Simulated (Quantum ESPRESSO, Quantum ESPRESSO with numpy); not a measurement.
# Strain and the band edges of RbH, part 2 of 2

Aim: how do the band edges of RbH move and split under small strains? The cell was relaxed beforehand at this level; its volume lies 12.0 % under that of the starting entry.

Quantum ESPRESSO 7.5; DFT LDA, scalar-relativistic, plane waves, PseudoDojo norm-conserving pseudopotentials.

So far. Step 10 (Ground state of the strained cell: along z, -1 %): The run ends at a pressure of 0.15 GPa. Step 12 (Ground state of the strained cell: shear along [111] …): The run ends at a pressure of -0.01 GPa.

The database entry behind the starting cell differs from later determinations by our own check (0.1 to 0.3 % short, probably kX units), so it need not match the best structure at ambient conditions.

## 14. Ground state of the strained cell: shear along [111], -1 %

The cell differs from the one that the last finished run ended in (a 4.133 → 4.051 Å, b 4.133 → 4.051 Å, c 4.133 → 4.051 Å, α 58.7 → 61.3°, β 58.7 → 61.3°, γ 58.7 → 61.3°).

File scf.in:

```
&CONTROL
  calculation = 'scf'
  prefix      = 'x'
  outdir      = './tmp'
  pseudo_dir  = './pseudo'
  tprnfor     = .true.
  tstress     = .true.
/
&SYSTEM
  ibrav       = 0
  nat         = 2
  ntyp        = 2
  ecutwfc     = 74.0
  occupations = 'fixed'
  nbnd        = 7
/
&ELECTRONS
  conv_thr         = 1.0d-10
  mixing_beta      = 0.7
  electron_maxstep = 100
/
ATOMIC_SPECIES
 Rb     85.4678  Rb.upf
 H       1.0080  H.upf
CELL_PARAMETERS angstrom
    -0.057859582    2.864049291    2.864049291
     2.864049291   -0.057859582    2.864049291
     2.864049291    2.864049291   -0.057859582
ATOMIC_POSITIONS crystal
 Rb     0.000000000   0.000000000   0.000000000
 H      0.500000000   0.500000000   0.500000000
K_POINTS automatic
 6 6 6 0 0 0
```

Run with:

```bash
OMP_NUM_THREADS=1 mpirun -n 4 pw.x -nk 4 -in scf.in > scf.out
```

Wall time 5.2 s (4 MPI ranks of Arm Neoverse V1, shared host); peak memory 0.32 GiB; 20 s of CPU time.

The run ends at a pressure of -0.01 GPa.

## 15. Strained cell: shear along [111], -1 %

File bands.in:

```
&CONTROL
  verbosity = 'high'
  calculation = 'bands'
  prefix      = 'x'
  outdir      = './tmp'
  pseudo_dir  = './pseudo'
/
&SYSTEM
  nbnd = 11
  ibrav       = 0
  nat         = 2
  ntyp        = 2
  ecutwfc     = 74.0
  occupations = 'fixed'
/
&ELECTRONS
  diago_full_acc = .true.
  diago_thr_init = 1.0d-9
  conv_thr         = 1.0d-10
  mixing_beta      = 0.7
  electron_maxstep = 100
/
ATOMIC_SPECIES
 Rb     85.4678  Rb.upf
 H       1.0080  H.upf
CELL_PARAMETERS angstrom
    -0.057859582    2.864049291    2.864049291
     2.864049291   -0.057859582    2.864049291
     2.864049291    2.864049291   -0.057859582
ATOMIC_POSITIONS crystal
 Rb     0.000000000   0.000000000   0.000000000
 H      0.500000000   0.500000000   0.500000000
K_POINTS crystal
 8
   0.000000000  0.500000000  0.000000000 1
   0.500000000  0.000000000  0.000000000 1
   0.000000000  0.000000000  0.500000000 1
   0.500000000  0.500000000  0.500000000 1
   0.000000000  0.500000000  0.000000000 1
   0.500000000  0.000000000  0.000000000 1
   0.000000000  0.000000000  0.500000000 1
   0.500000000  0.500000000  0.500000000 1
```

Run with:

```bash
OMP_NUM_THREADS=1 mpirun -n 4 pw.x -nk 4 -in bands.in > bands.out
```

Elapsed: 1.9 s, on 4 MPI ranks; peak memory 0.32 GiB.

From the highest filled level of the list; bands 1 to 5 are filled. Levels at the listed points:

| k1 | k2 | k3 | band 3 (eV) | band 4 (eV) | band 5 (eV) | band 6 (eV) | band 7 (eV) | band 8 (eV) |
| --- | --- | --- | --- | --- | --- | --- | --- | --- |
| 0 | 0.5 | 0 | -10.07 | -10.07 | -0.063 | 2.365 | 5.878 | 6.171 |
| 0.5 | 0 | 0 | -10.07 | -10.07 | -0.063 | 2.365 | 5.878 | 6.171 |
| 0 | 0 | 0.5 | -10.07 | -10.07 | -0.063 | 2.365 | 5.878 | 6.171 |
| 0.5 | 0.5 | 0.5 | -10.09 | -10.09 | 0 | 2.419 | 5.87 | 5.87 |
| 0 | 0.5 | 0 | -10.07 | -10.07 | -0.063 | 2.365 | 5.878 | 6.171 |
| 0.5 | 0 | 0 | -10.07 | -10.07 | -0.063 | 2.365 | 5.878 | 6.171 |
| 0 | 0 | 0.5 | -10.07 | -10.07 | -0.063 | 2.365 | 5.878 | 6.171 |
| 0.5 | 0.5 | 0.5 | -10.09 | -10.09 | 0 | 2.419 | 5.87 | 5.87 |

## 16. Deformation potentials

Levels of different cells share no zero. Differences between bands need none; single edges are taken against the potential at the nuclei and a deep semicore band.

This step: DFT LDA, scalar-relativistic, plane waves, PseudoDojo norm-conserving pseudopotentials (Quantum ESPRESSO with numpy post-processing).

This step gave:

```
bulk modulus                            : 14.8 GPa
conduction volume potential             : 0.912 eV, from the deepest semicore band
valence volume potential                : -0.226 eV, from the deepest semicore band
C11                                     : 35.4 GPa
C12                                     : 4.5 GPa
C44                                     : 7.6 GPa
Ξu of the L valleys                     : -2.131 eV, Herring-Vogt Xi_u of that conduction valley
effective acoustic potentials           : 1.7 eV, electrons, as the scattering model takes them: the volume part, with a shear part where a uniaxial potential or b and d were obtained; below cubic symmetry the r.m.s. over the strain directions that were run, each counted once
volume deformation potential of the gap : 1.138 eV, dE_gap/dlnV
pressure coefficient of the gap         : -76.8 meV/GPa
```

Central differences at +-0.01; hydro per unit volume strain; trig: xy = yz = xz; mean over a degenerate set; potential at the nuclei: smooth potential under a Gaussian of 0.2 Å, mean over atoms; neither reference gives absolute potentials. Deformation, by row:

| strain | band | point | kx (Å⁻¹) | ky (Å⁻¹) | kz (Å⁻¹) | dE/d(strain), from the electrostatic potential at the nuclei (eV) | the same from the deepest semicore band (eV) | lowest branch less the mean (eV) | highest branch less the mean (eV) |
| --- | --- | --- | --- | --- | --- | --- | --- | --- | --- |
| hydro | conduction | L | -0.543 | 0.543 | -0.543 | 1.075 | 0.912 | - | - |
| hydro | valence | L | -0.543 | 0.543 | -0.543 | -0.063 | -0.226 | - | - |
| zz | conduction | L | -0.543 | 0.543 | -0.543 | 1.076 | 0.913 | - | - |
| zz | valence | L | -0.543 | 0.543 | -0.543 | -0.063 | -0.226 | - | - |
| trig | conduction | L | -0.543 | 0.543 | -0.543 | 1.42 | 1.426 | - | - |
| trig | conduction | L | -0.543 | -0.543 | -0.543 | -4.263 | -4.256 | - | - |
| trig | valence | L | -0.543 | 0.543 | -0.543 | 1.583 | 1.59 | - | - |
| trig | valence | L | -0.543 | -0.543 | -0.543 | -4.728 | -4.722 | - | - |

One per cent more volume, by uniform scaling, moves the gap of 2.43 eV by +11 meV.

## 17. Outcome

```yaml
bulk_modulus: 14.8 GPa
conduction_volume_potential: 0.912 eV, from the deepest semicore band
valence_volume_potential: -0.226 eV, from the deepest semicore band
c11: 35.4 GPa
c12: 4.5 GPa
c44: 7.6 GPa
u_of_the_l_valleys: -2.131 eV, Herring-Vogt Xi_u of that conduction valley
effective_acoustic_potentials: 1.7 eV, electrons, as the scattering model takes them: the volume part, with a shear part where a uniaxial potential or b and d were obtained; below cubic symmetry the r.m.s. over the strain directions that were run, each counted once
volume_deformation_potential_of_the_gap: 1.138 eV, dE_gap/dlnV
pressure_coefficient_of_the_gap: -76.8 meV/GPa
```

**Reading.** The gap changes by 1.14 eV per unit of uniform volume strain, and by -77 meV per GPa of hydrostatic pressure. Uniform shrinking of the cell narrows the gap. A shear along [111] splits the equivalent conduction valleys, which repopulates them and changes the conductivity mass. Differences between bands need no reference. Shifts of a single edge depend on the reference, and neither one used here is absolute. Spin–orbit coupling is left out, which can shift and split bands of the heavier elements.

[Launcher and loader lines and one remark on files are left out of these logs.]

[Logs are printed without paths, hosts, clocks, repeated set-up lines and the standing remarks that a program may print on its own settings, such as how far it seeks lower states.]

[Hosts, paths, dates, database ids (printed as entryN), source tags and the programs' standing remarks are cut or masked in the printed files.]
